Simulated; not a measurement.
# GaP under uniaxial strain along [110], part 2 of 3

How do the gap, the valleys and the masses of GaP change under stress along [110]? The cell was relaxed beforehand at this level; its volume lies 0.1 % over that of the starting entry.

DFT r2SCAN, spin-orbit coupling, plane waves, PAW; PAW set soft_1.

So far, gap (eV): step 4 (band edges, strain +0 %) 1.82; step 6 (strain -0.005) 1.78; step 8 (strain 0.005) 1.78.

## Step 9: Cell, strain -1 %

The cell differs from the one that the last finished run ended in (c 3.874 → 3.816 Å, α 59.8 → 60.3°, β 59.8 → 60.3°; other edges change by under 0.2 %).

input.yaml reads:

```yaml
crystal:
  lattice:
    - [-0.0139226756, 2.7124138263, 2.7369824434]
    - [2.7124138263, -0.0139226756, 2.7369824434]
    - [2.6984911507, 2.6984911507, 0.0]
  atoms:
    - { symbol: Ga, position: [0.0, 0.0, 0.0] }
    - { symbol: P, position: [0.75, 0.75, 0.75] }
kpoints:
  mp_grid: { grid: [8, 8, 8] }
hamiltonian:
  xc: r2scan
  pseudopotentials: { kind: paw_fr, paw: { folder: soft_1 } }
scf:
  occupations: { method: gaussian, width: 0.02 }
output:
  forces: true
  stress: true
  eigenvalues: true
magnetization:
  noncollinear: true
  spin_orbit: true
relax:
  adjacent_minimum: "off"
  f_tol: 0.001
  max_steps: 60
```

Run with:

```bash
> dft run input.yaml --threads 4 --pin off --max-ram 9216MiB --backend cpu --events-out ev --progress --plain --runs-dir out
```

Numbers of over 12 decimals in the logs are rounded to 6 here.

The log of the run:

```text
[...]
Crystal: 2 atoms, lattice volume = 40.272 Å³
Basis set: ecut = 500 eV, 977 PW (Γ), exchange–correlation on 120×120×120 points (64 copies of the dense FFT grid, shifted against one another)
Bands: 26, of which v1, the nominal top of the filled ones, is band 18 counted from 1 (17 counted from 0)
[...]
k-point 94: bands = [... 14 lower, 4.1051, 4.1051, 4.2367, 4.2367, 8.8600, 8.8600, 9.1345, 9.1345, ... 4 higher]
--- Relaxed structure (4 steps of the walk, 4 accepted, 0 SCFs on fresh bases) ---
  F+E_penalty+E_count = -4547.77315681 eV   max|allowed force component| = 2.925e-4 eV/Å
  atoms:
    - { symbol: Ga, position: [0.000685874, 0.000685874, -0.000685874] }
    - { symbol: P, position: [0.749314, 0.749314, 0.750686] }
[key lines of the parts left out:]
SCF converged after 2 iterations
Magnetization: |M| = 0.0000 μB,  M = (+0.0000, +0.0000, +0.0000) μB
Free energy (F): -4547.773157 eV
Fermi energy:    7.915261 eV
P = ⅓ Tr σ = 0.5087 GPa (5.087 kbar)
```

The job ended after 2.3 min (4 threads of Intel Xeon at 2.50GHz (Skylake/Cascade Lake), shared host; peak memory 0.79 GiB).

No atom moved by 0.005 Å in the relaxation.

With a free strain of +0.02 % and +0.41 %, built into this cell, the stress on the free axes is gone.

## Step 10: Band edges, strain -1 %

input.yaml reads:

```yaml
crystal:
  lattice:
    - [-0.0139226756, 2.7124138263, 2.7369824434]
    - [2.7124138263, -0.0139226756, 2.7369824434]
    - [2.6984911507, 2.6984911507, 0.0]
  atoms:
    - { symbol: Ga, position: [0.0006858743, 0.0006858743, -0.0006858743] }
    - { symbol: P, position: [0.7493141257, 0.7493141257, 0.7506858743] }
kpoints:
  mp_grid: { grid: [8, 8, 8] }
hamiltonian:
  xc: r2scan
  pseudopotentials: { kind: paw_fr, paw: { folder: soft_1 } }
scf:
  occupations: { method: gaussian, width: 0.01 }
  n_extra_bands: 16
output:
  eigenvalues: true
  eigenstates:
    kpoints:
      - [5.1253e-05, 0.428069969, 0.428121222]
      - [3.3526e-05, 0.431523522, 0.431557047]
      - [0.003504805, 0.428052242, 0.431557047]
      - [0.003536087, 0.431554803, 0.428121222]
      - [0.002480748, 0.430499465, 0.432980213]
      - [-0.002403313, 0.430524534, 0.428121222]
      - [0.002502868, 0.432976149, 0.430550717]
      - [-0.002425432, 0.428047849, 0.430550717]
      [... 310 more points cut here ...]
magnetization:
  noncollinear: true
  spin_orbit: true
checkpoint:
  read: start.run
  write: ck
  compress: false
  write_wavefunctions: false
  write_every: 100000
```

The log of the run:

```text
[...]
Crystal: 2 atoms, lattice volume = 40.272 Å³
Basis set: ecut = 500 eV, 977 PW (Γ), exchange–correlation on 120×120×120 points (64 copies of the dense FFT grid, shifted against one another)
Bands: 34, of which v1, the nominal top of the filled ones, is band 18 counted from 1 (17 counted from 0)
Symmetry: 4 space group operations + 4 with time reversal
[...]
k-point 0: bands = [... 14 lower, 6.9465, 6.9465, 7.0214, 7.0214, 9.3564, 9.3564, 10.9964, 10.9964, ... 12 higher]
  k-point 1: bands = [... 14 lower, 6.6625, 6.6625, 6.7183, 6.7221, 9.8338, 9.8345, 11.3932, 11.4050, ... 12 higher]
  k-point 2: bands = [... 14 lower, 6.1972, 6.1973, 6.2602, 6.2647, 9.4686, 9.4686, 11.9550, 11.9587, ... 12 higher]
  k-point 94: bands = [... 14 lower, 4.1051, 4.1051, 4.2367, 4.2367, 8.8600, 8.8600, 9.1345, 9.1345, ... 12 higher]
[key lines of the parts left out:]
SCF converged after 3 iterations
Magnetization: |M| = 0.0000 μB,  M = (+0.0000, +0.0000, +0.0000) μB
Free energy (F): -4547.773157 eV
Fermi energy:    7.915343 eV
```

The job ended after 86 s (4 threads; peak memory 0.87 GiB; 4.6 min of CPU time).

Principal masses from central differences at 0.008 and 0.03 1/Å; none where several bands meet, where no mass tensor could be fitted or where the gap at the point is too small for a parabola. Band extrema:

| band | point | k1 | k2 | k3 | valleys in the zone | degeneracy | E - E_VBM (eV) | direct gap there (eV) | m1 (m_e) | m2 (m_e) | m3 (m_e) | DOS mass of one valley (m_e) | conductivity mass (m_e) | non-parabolicity (1/eV) |
| --- | --- | --- | --- | --- | --- | --- | --- | --- | --- | --- | --- | --- | --- | --- |
| conduction | Γ-X | 1.00e-4 | 0.4281 | 0.4281 | 4 | 2 | 1.737 | 4.546 | 0.225 | 0.226 | 1.02 | 0.373 | 0.305 | - |
| conduction | Γ-X | 0.4335 | 0.4335 | 0 | 2 | 2 | 1.806 | 4.513 | 0.183 | 0.299 | 1.25 | 0.409 | 0.312 | - |
| conduction | L | 0 | 0.5 | 0 | 2 | 2 | 2.041 | 3.199 | 0.135 | 0.147 | 1.78 | 0.328 | 0.203 | - |
| conduction | L | 0 | 0 | 0.5 | 2 | 2 | 1.936 | 3.172 | 0.138 | 0.141 | 1.75 | 0.324 | 0.201 | - |
| conduction | Γ | 0 | 0 | 0 | 1 | 2 | 2.335 | 2.335 | 0.124 | 0.134 | 0.146 | 0.135 | 0.134 | - |
| valence | Γ | 0 | 0 | 0 | 1 | 2 | 0 | 2.335 | 0.106 | 0.347 | 1.2 | 0.353 | 0.228 | 5.5 |

The gap is 1.737 eV, -82 meV against the first member of the series.

## Step 11: Cell, strain +1 %

The cell differs from the one that the last finished run ended in (c 3.816 → 3.893 Å, α 60.3 → 59.7°, β 60.3 → 59.7°; other edges change by under 0.2 %).

input.yaml, the sections that differ from step 10:

```yaml
crystal:
  lattice:
    - [0.0139226756, 2.7390834478, 2.7145148308]
    - [2.7390834478, 0.0139226756, 2.7145148308]
    - [2.7530061234, 2.7530061234, 0.0]
  atoms:
    - { symbol: Ga, position: [0.0, 0.0, 0.0] }
    - { symbol: P, position: [0.75, 0.75, 0.75] }
scf:
  occupations: { method: gaussian, width: 0.02 }
output:
  forces: true
  stress: true
  eigenvalues: true
relax:
  adjacent_minimum: "off"
  f_tol: 0.001
  max_steps: 60
# kpoints, hamiltonian, magnetization: as in step 10
# checkpoint: removed
```

The log of the run:

```text
[...]
Crystal: 2 atoms, lattice volume = 40.731 Å³
Basis set: ecut = 500 eV, 1009 PW (Γ), exchange–correlation on 120×120×120 points (64 copies of the dense FFT grid, shifted against one another)
Bands: 26, of which v1, the nominal top of the filled ones, is band 18 counted from 1 (17 counted from 0)
[...]
k-point 94: bands = [... 14 lower, 3.9193, 3.9193, 4.0447, 4.0447, 8.6471, 8.6471, 8.8835, 8.8835, ... 4 higher]
--- Relaxed structure (4 steps of the walk, 4 accepted, 0 SCFs on fresh bases) ---
  F+E_penalty+E_count = -4547.77322717 eV   max|allowed force component| = 2.679e-4 eV/Å
  atoms:
    - { symbol: Ga, position: [-0.000665113, -0.000665113, 0.000665113] }
    - { symbol: P, position: [0.750665, 0.750665, 0.749335] }
[key lines of the parts left out:]
SCF converged after 2 iterations
Magnetization: |M| = 0.0000 μB,  M = (+0.0000, +0.0000, +0.0000) μB
Free energy (F): -4547.773227 eV
Fermi energy:    7.754075 eV
P = ⅓ Tr σ = -0.4864 GPa (-4.864 kbar)
```

The job ended after 2.4 min (4 threads; peak memory 0.78 GiB).

With a free strain of -0.02 % and -0.41 %, built into this cell, the stress on the free axes is gone.

## Step 12: Band edges, strain +1 %

input.yaml reads:

```yaml
crystal:
  lattice:
    - [0.0139226756, 2.7390834478, 2.7145148308]
    - [2.7390834478, 0.0139226756, 2.7145148308]
    - [2.7530061234, 2.7530061234, 0.0]
  atoms:
    - { symbol: Ga, position: [-0.0006651128, -0.0006651128, 0.0006651128] }
    - { symbol: P, position: [0.7506651128, 0.7506651128, 0.7493348872] }
kpoints:
  mp_grid: { grid: [8, 8, 8] }
hamiltonian:
  xc: r2scan
  pseudopotentials: { kind: paw_fr, paw: { folder: soft_1 } }
scf:
  occupations: { method: gaussian, width: 0.01 }
  n_extra_bands: 16
output:
  eigenvalues: true
  eigenstates:
    kpoints:
      - [-4.9661e-05, 0.429114256, 0.429064595]
      - [-3.1934e-05, 0.432601766, 0.432569832]
      - [0.003437848, 0.429131983, 0.432569832]
      - [0.003406567, 0.432570484, 0.429064595]
      - [0.002428915, 0.431592833, 0.434021748]
      - [-0.002503168, 0.431567763, 0.429064595]
      - [0.002406796, 0.43402422, 0.431543172]
      - [-0.002481048, 0.429136376, 0.431543172]
      [... 310 more points cut here ...]
magnetization:
  noncollinear: true
  spin_orbit: true
checkpoint:
  read: start.run
  write: ck
  compress: false
  write_wavefunctions: false
  write_every: 100000
```

The log of the run:

```text
[...]
Crystal: 2 atoms, lattice volume = 40.731 Å³
Basis set: ecut = 500 eV, 1009 PW (Γ), exchange–correlation on 120×120×120 points (64 copies of the dense FFT grid, shifted against one another)
Bands: 34, of which v1, the nominal top of the filled ones, is band 18 counted from 1 (17 counted from 0)
Symmetry: 4 space group operations + 4 with time reversal
[...]
k-point 0: bands = [... 14 lower, 6.8247, 6.8247, 6.8611, 6.8611, 9.1133, 9.1133, 10.8612, 10.8612, ... 12 higher]
  k-point 1: bands = [... 14 lower, 6.5569, 6.5570, 6.6124, 6.6161, 9.6970, 9.6976, 11.2627, 11.2937, ... 12 higher]
  k-point 2: bands = [... 14 lower, 6.1086, 6.1087, 6.1718, 6.1762, 9.3758, 9.3758, 11.8312, 11.8364, ... 12 higher]
  k-point 94: bands = [... 14 lower, 3.9193, 3.9193, 4.0447, 4.0447, 8.6471, 8.6471, 8.8835, 8.8835, ... 12 higher]
[key lines of the parts left out:]
SCF converged after 3 iterations
Magnetization: |M| = 0.0000 μB,  M = (+0.0000, +0.0000, +0.0000) μB
Free energy (F): -4547.773227 eV
Fermi energy:    7.754074 eV
```

Run time: 87 s. Hardware: 4 threads; peak memory 0.87 GiB; 4.7 min of CPU time.

Principal masses from central differences at 0.008 and 0.03 1/Å; none where several bands meet, where no mass tensor could be fitted or where the gap at the point is too small for a parabola; none for the valence maximum, since another band lies close below it and the curvature changes within a few kT or between the two step lengths. Band extrema:

| band | point | k1 | k2 | k3 | valleys in the zone | degeneracy | E - E_VBM (eV) | direct gap there (eV) | m1 (m_e) | m2 (m_e) | m3 (m_e) | DOS mass of one valley (m_e) | conductivity mass (m_e) | non-parabolicity (1/eV) |
| --- | --- | --- | --- | --- | --- | --- | --- | --- | --- | --- | --- | --- | --- | --- |
| conduction | Γ-X | 0 | 0.4291 | 0.4291 | 4 | 2 | 1.828 | 4.541 | 0.226 | 0.227 | 1.05 | 0.378 | 0.307 | - |
| conduction | Γ-X | 0.4307 | 0.4307 | 0 | 2 | 2 | 1.734 | 4.466 | 0.189 | 0.293 | 1.13 | 0.396 | 0.313 | - |
| conduction | L | 0 | 0.5 | 0 | 2 | 2 | 1.912 | 3.093 | 0.134 | 0.144 | 1.75 | 0.324 | 0.201 | - |
| conduction | L | 0 | 0 | 0.5 | 2 | 2 | 2.024 | 3.174 | 0.138 | 0.142 | 1.76 | 0.325 | 0.202 | - |
| conduction | Γ | 0 | 0 | 0 | 1 | 2 | 2.252 | 2.252 | 0.12 | 0.13 | 0.14 | 0.13 | 0.13 | 0.79 |
| valence | Γ | 0 | 0 | 0 | 1 | 2 | 0 | 2.252 | - | - | - | - | - | - |

The gap is 1.734 eV, -85 meV against the first member of the series.

## Step 13: Cell, strain -1.5 %

The cell differs from the one that the last finished run ended in (c 3.893 → 3.797 Å, α 59.7 → 60.5°, β 59.7 → 60.5°; other edges change by under 0.2 %).

input.yaml, the sections that differ from step 12:

```yaml
crystal:
  lattice:
    - [-0.0208840135, 2.705746421, 2.7425993465]
    - [2.705746421, -0.0208840135, 2.7425993465]
    - [2.6848624075, 2.6848624075, 0.0]
  atoms:
    - { symbol: Ga, position: [0.0, 0.0, 0.0] }
    - { symbol: P, position: [0.75, 0.75, 0.75] }
scf:
  occupations: { method: gaussian, width: 0.02 }
output:
  forces: true
  stress: true
  eigenvalues: true
relax:
  adjacent_minimum: "off"
  f_tol: 0.001
  max_steps: 60
# kpoints, hamiltonian, magnetization: as in step 12
# checkpoint: removed
```

The log of the run:

```text
[...]
Crystal: 2 atoms, lattice volume = 40.155 Å³
Basis set: ecut = 500 eV, 987 PW (Γ), exchange–correlation on 120×120×120 points (64 copies of the dense FFT grid, shifted against one another)
Bands: 26, of which v1, the nominal top of the filled ones, is band 18 counted from 1 (17 counted from 0)
[...]
k-point 94: bands = [... 14 lower, 4.1217, 4.1217, 4.3198, 4.3198, 8.8834, 8.8834, 9.2318, 9.2318, ... 4 higher]
--- Relaxed structure (4 steps of the walk, 4 accepted, 0 SCFs on fresh bases) ---
  F+E_penalty+E_count = -4547.77071940 eV   max|allowed force component| = 4.533e-4 eV/Å
  atoms:
    - { symbol: Ga, position: [0.00103639, 0.00103639, -0.00103639] }
    - { symbol: P, position: [0.748964, 0.748964, 0.751036] }
[key lines of the parts left out:]
SCF converged after 2 iterations
Magnetization: |M| = 0.0000 μB,  M = (+0.0000, +0.0000, +0.0000) μB
Free energy (F): -4547.770719 eV
Fermi energy:    7.958020 eV
P = ⅓ Tr σ = 0.7714 GPa (7.714 kbar)
```

Wall time 1.9 min (4 threads); peak memory 0.77 GiB.

With a free strain of +0.03 % and +0.62 %, built into this cell, the stress on the free axes is gone.

## Step 14: Band edges, strain -1.5 %

input.yaml reads:

```yaml
crystal:
  lattice:
    - [-0.0208840135, 2.705746421, 2.7425993465]
    - [2.705746421, -0.0208840135, 2.7425993465]
    - [2.6848624075, 2.6848624075, 0.0]
  atoms:
    - { symbol: Ga, position: [0.0010363947, 0.0010363947, -0.0010363947] }
    - { symbol: P, position: [0.7489636053, 0.7489636053, 0.7510363947] }
kpoints:
  mp_grid: { grid: [8, 8, 8] }
hamiltonian:
  xc: r2scan
  pseudopotentials: { kind: paw_fr, paw: { folder: soft_1 } }
scf:
  occupations: { method: gaussian, width: 0.01 }
  n_extra_bands: 16
output:
  eigenvalues: true
  eigenstates:
    kpoints:
      - [7.7423e-05, 0.427857397, 0.42793482]
      - [5.0833e-05, 0.431302461, 0.431353293]
      - [0.003522487, 0.427830807, 0.431353293]
      - [0.003569409, 0.431349383, 0.42793482]
      - [0.002494649, 0.430274623, 0.432769271]
      - [-0.002377407, 0.430312227, 0.42793482]
      - [0.002527828, 0.432762632, 0.430352046]
      - [-0.002410586, 0.427824218, 0.430352046]
      [... 310 more points cut here ...]
magnetization:
  noncollinear: true
  spin_orbit: true
checkpoint:
  read: start.run
  write: ck
  compress: false
  write_wavefunctions: false
  write_every: 100000
```

The log of the run:

```text
[...]
Crystal: 2 atoms, lattice volume = 40.155 Å³
Basis set: ecut = 500 eV, 987 PW (Γ), exchange–correlation on 120×120×120 points (64 copies of the dense FFT grid, shifted against one another)
Bands: 34, of which v1, the nominal top of the filled ones, is band 18 counted from 1 (17 counted from 0)
Symmetry: 4 space group operations + 4 with time reversal
[...]
k-point 0: bands = [... 14 lower, 6.9684, 6.9684, 7.0882, 7.0882, 9.4110, 9.4110, 11.0138, 11.0138, ... 12 higher]
  k-point 1: bands = [... 14 lower, 6.6896, 6.6898, 6.7464, 6.7503, 9.8652, 9.8662, 11.4073, 11.4198, ... 12 higher]
  k-point 2: bands = [... 14 lower, 6.2189, 6.2192, 6.2847, 6.2892, 9.4928, 9.4928, 11.9812, 11.9862, ... 12 higher]
  k-point 94: bands = [... 14 lower, 4.1217, 4.1217, 4.3198, 4.3198, 8.8834, 8.8834, 9.2318, 9.2318, ... 12 higher]
[key lines of the parts left out:]
SCF converged after 3 iterations
Magnetization: |M| = 0.0000 μB,  M = (+0.0000, +0.0000, +0.0000) μB
Free energy (F): -4547.770719 eV
Fermi energy:    7.958093 eV
```

Elapsed: 82 s, on 4 threads; peak memory 0.86 GiB.

Principal masses from central differences at 0.008 and 0.03 1/Å; none where several bands meet, where no mass tensor could be fitted or where the gap at the point is too small for a parabola. Band extrema:

| band | point | k1 | k2 | k3 | valleys in the zone | degeneracy | E - E_VBM (eV) | direct gap there (eV) | m1 (m_e) | m2 (m_e) | m3 (m_e) | DOS mass of one valley (m_e) | conductivity mass (m_e) | non-parabolicity (1/eV) |
| --- | --- | --- | --- | --- | --- | --- | --- | --- | --- | --- | --- | --- | --- | --- |
| conduction | Γ-X | 1.00e-4 | 0.4279 | 0.4279 | 4 | 2 | 1.689 | 4.546 | 0.225 | 0.227 | 1.02 | 0.373 | 0.305 | - |
| conduction | Γ-X | 0.4437 | 0.4437 | 0 | 2 | 2 | 1.78 | 4.494 | 0.166 | 0.377 | 1.71 | 0.474 | 0.323 | - |
| conduction | L | 0 | 0.5 | 0 | 2 | 2 | 2.042 | 3.194 | 0.133 | 0.15 | 1.79 | 0.33 | 0.204 | - |
| conduction | L | 0 | 0 | 0.5 | 2 | 2 | 1.887 | 3.164 | 0.137 | 0.142 | 1.75 | 0.324 | 0.201 | - |
| conduction | Γ | 0 | 0 | 0 | 1 | 2 | 2.323 | 2.323 | 0.12 | 0.135 | 0.155 | 0.136 | 0.135 | 0.77 |
| valence | Γ | 0 | 0 | 0 | 1 | 2 | 0 | 2.323 | 0.104 | 0.355 | 1.54 | 0.384 | 0.229 | 3.5 |

The gap is 1.689 eV, -130 meV against the first member of the series.

## Step 15: Cell, strain +1.5 %

The cell differs from the one that the last finished run ended in (c 3.797 → 3.913 Å, α 60.5 → 59.5°, β 60.5 → 59.5°; other edges change by under 0.2 %).

input.yaml, the sections that differ from step 14:

```yaml
crystal:
  lattice:
    - [0.0208840135, 2.7457508532, 2.7088979277]
    - [2.7457508532, 0.0208840135, 2.7088979277]
    - [2.7666348666, 2.7666348666, 0.0]
  atoms:
    - { symbol: Ga, position: [0.0, 0.0, 0.0] }
    - { symbol: P, position: [0.75, 0.75, 0.75] }
scf:
  occupations: { method: gaussian, width: 0.02 }
output:
  forces: true
  stress: true
  eigenvalues: true
relax:
  adjacent_minimum: "off"
  f_tol: 0.001
  max_steps: 60
# kpoints, hamiltonian, magnetization: as in step 14
# checkpoint: removed
```

The log of the run:

```text
[...]
Crystal: 2 atoms, lattice volume = 40.843 Å³
Basis set: ecut = 500 eV, 1013 PW (Γ), exchange–correlation on 120×120×120 points (64 copies of the dense FFT grid, shifted against one another)
Bands: 26, of which v1, the nominal top of the filled ones, is band 18 counted from 1 (17 counted from 0)
[...]
k-point 94: bands = [... 14 lower, 3.8453, 3.8453, 4.0294, 4.0294, 8.5615, 8.5615, 8.8578, 8.8578, ... 4 higher]
--- Relaxed structure (4 steps of the walk, 4 accepted, 0 SCFs on fresh bases) ---
  F+E_penalty+E_count = -4547.77095776 eV   max|allowed force component| = 3.950e-4 eV/Å
  atoms:
    - { symbol: Ga, position: [-0.000989741, -0.000989741, 0.000989741] }
    - { symbol: P, position: [0.750990, 0.750990, 0.749010] }
[key lines of the parts left out:]
SCF converged after 2 iterations
Magnetization: |M| = 0.0000 μB,  M = (+0.0000, +0.0000, +0.0000) μB
Free energy (F): -4547.770958 eV
Fermi energy:    7.700742 eV
P = ⅓ Tr σ = -0.7212 GPa (-7.212 kbar)
```

It took 2 min on 4 threads; peak memory 0.78 GiB; 6.1 min of CPU time.

With a free strain of -0.03 % and -0.62 %, built into this cell, the stress on the free axes is gone.

(Continued in part 3 of 3.)

[Launcher and loader lines and one remark on files are left out of these logs.]

[Logs are printed without paths, hosts, clocks, repeated set-up lines and the standing remarks that a program may print on its own settings, such as how far it seeks lower states.]

[Hosts, paths, dates, database ids (printed as entryN), source tags and the programs' standing remarks are cut or masked in the printed files.]
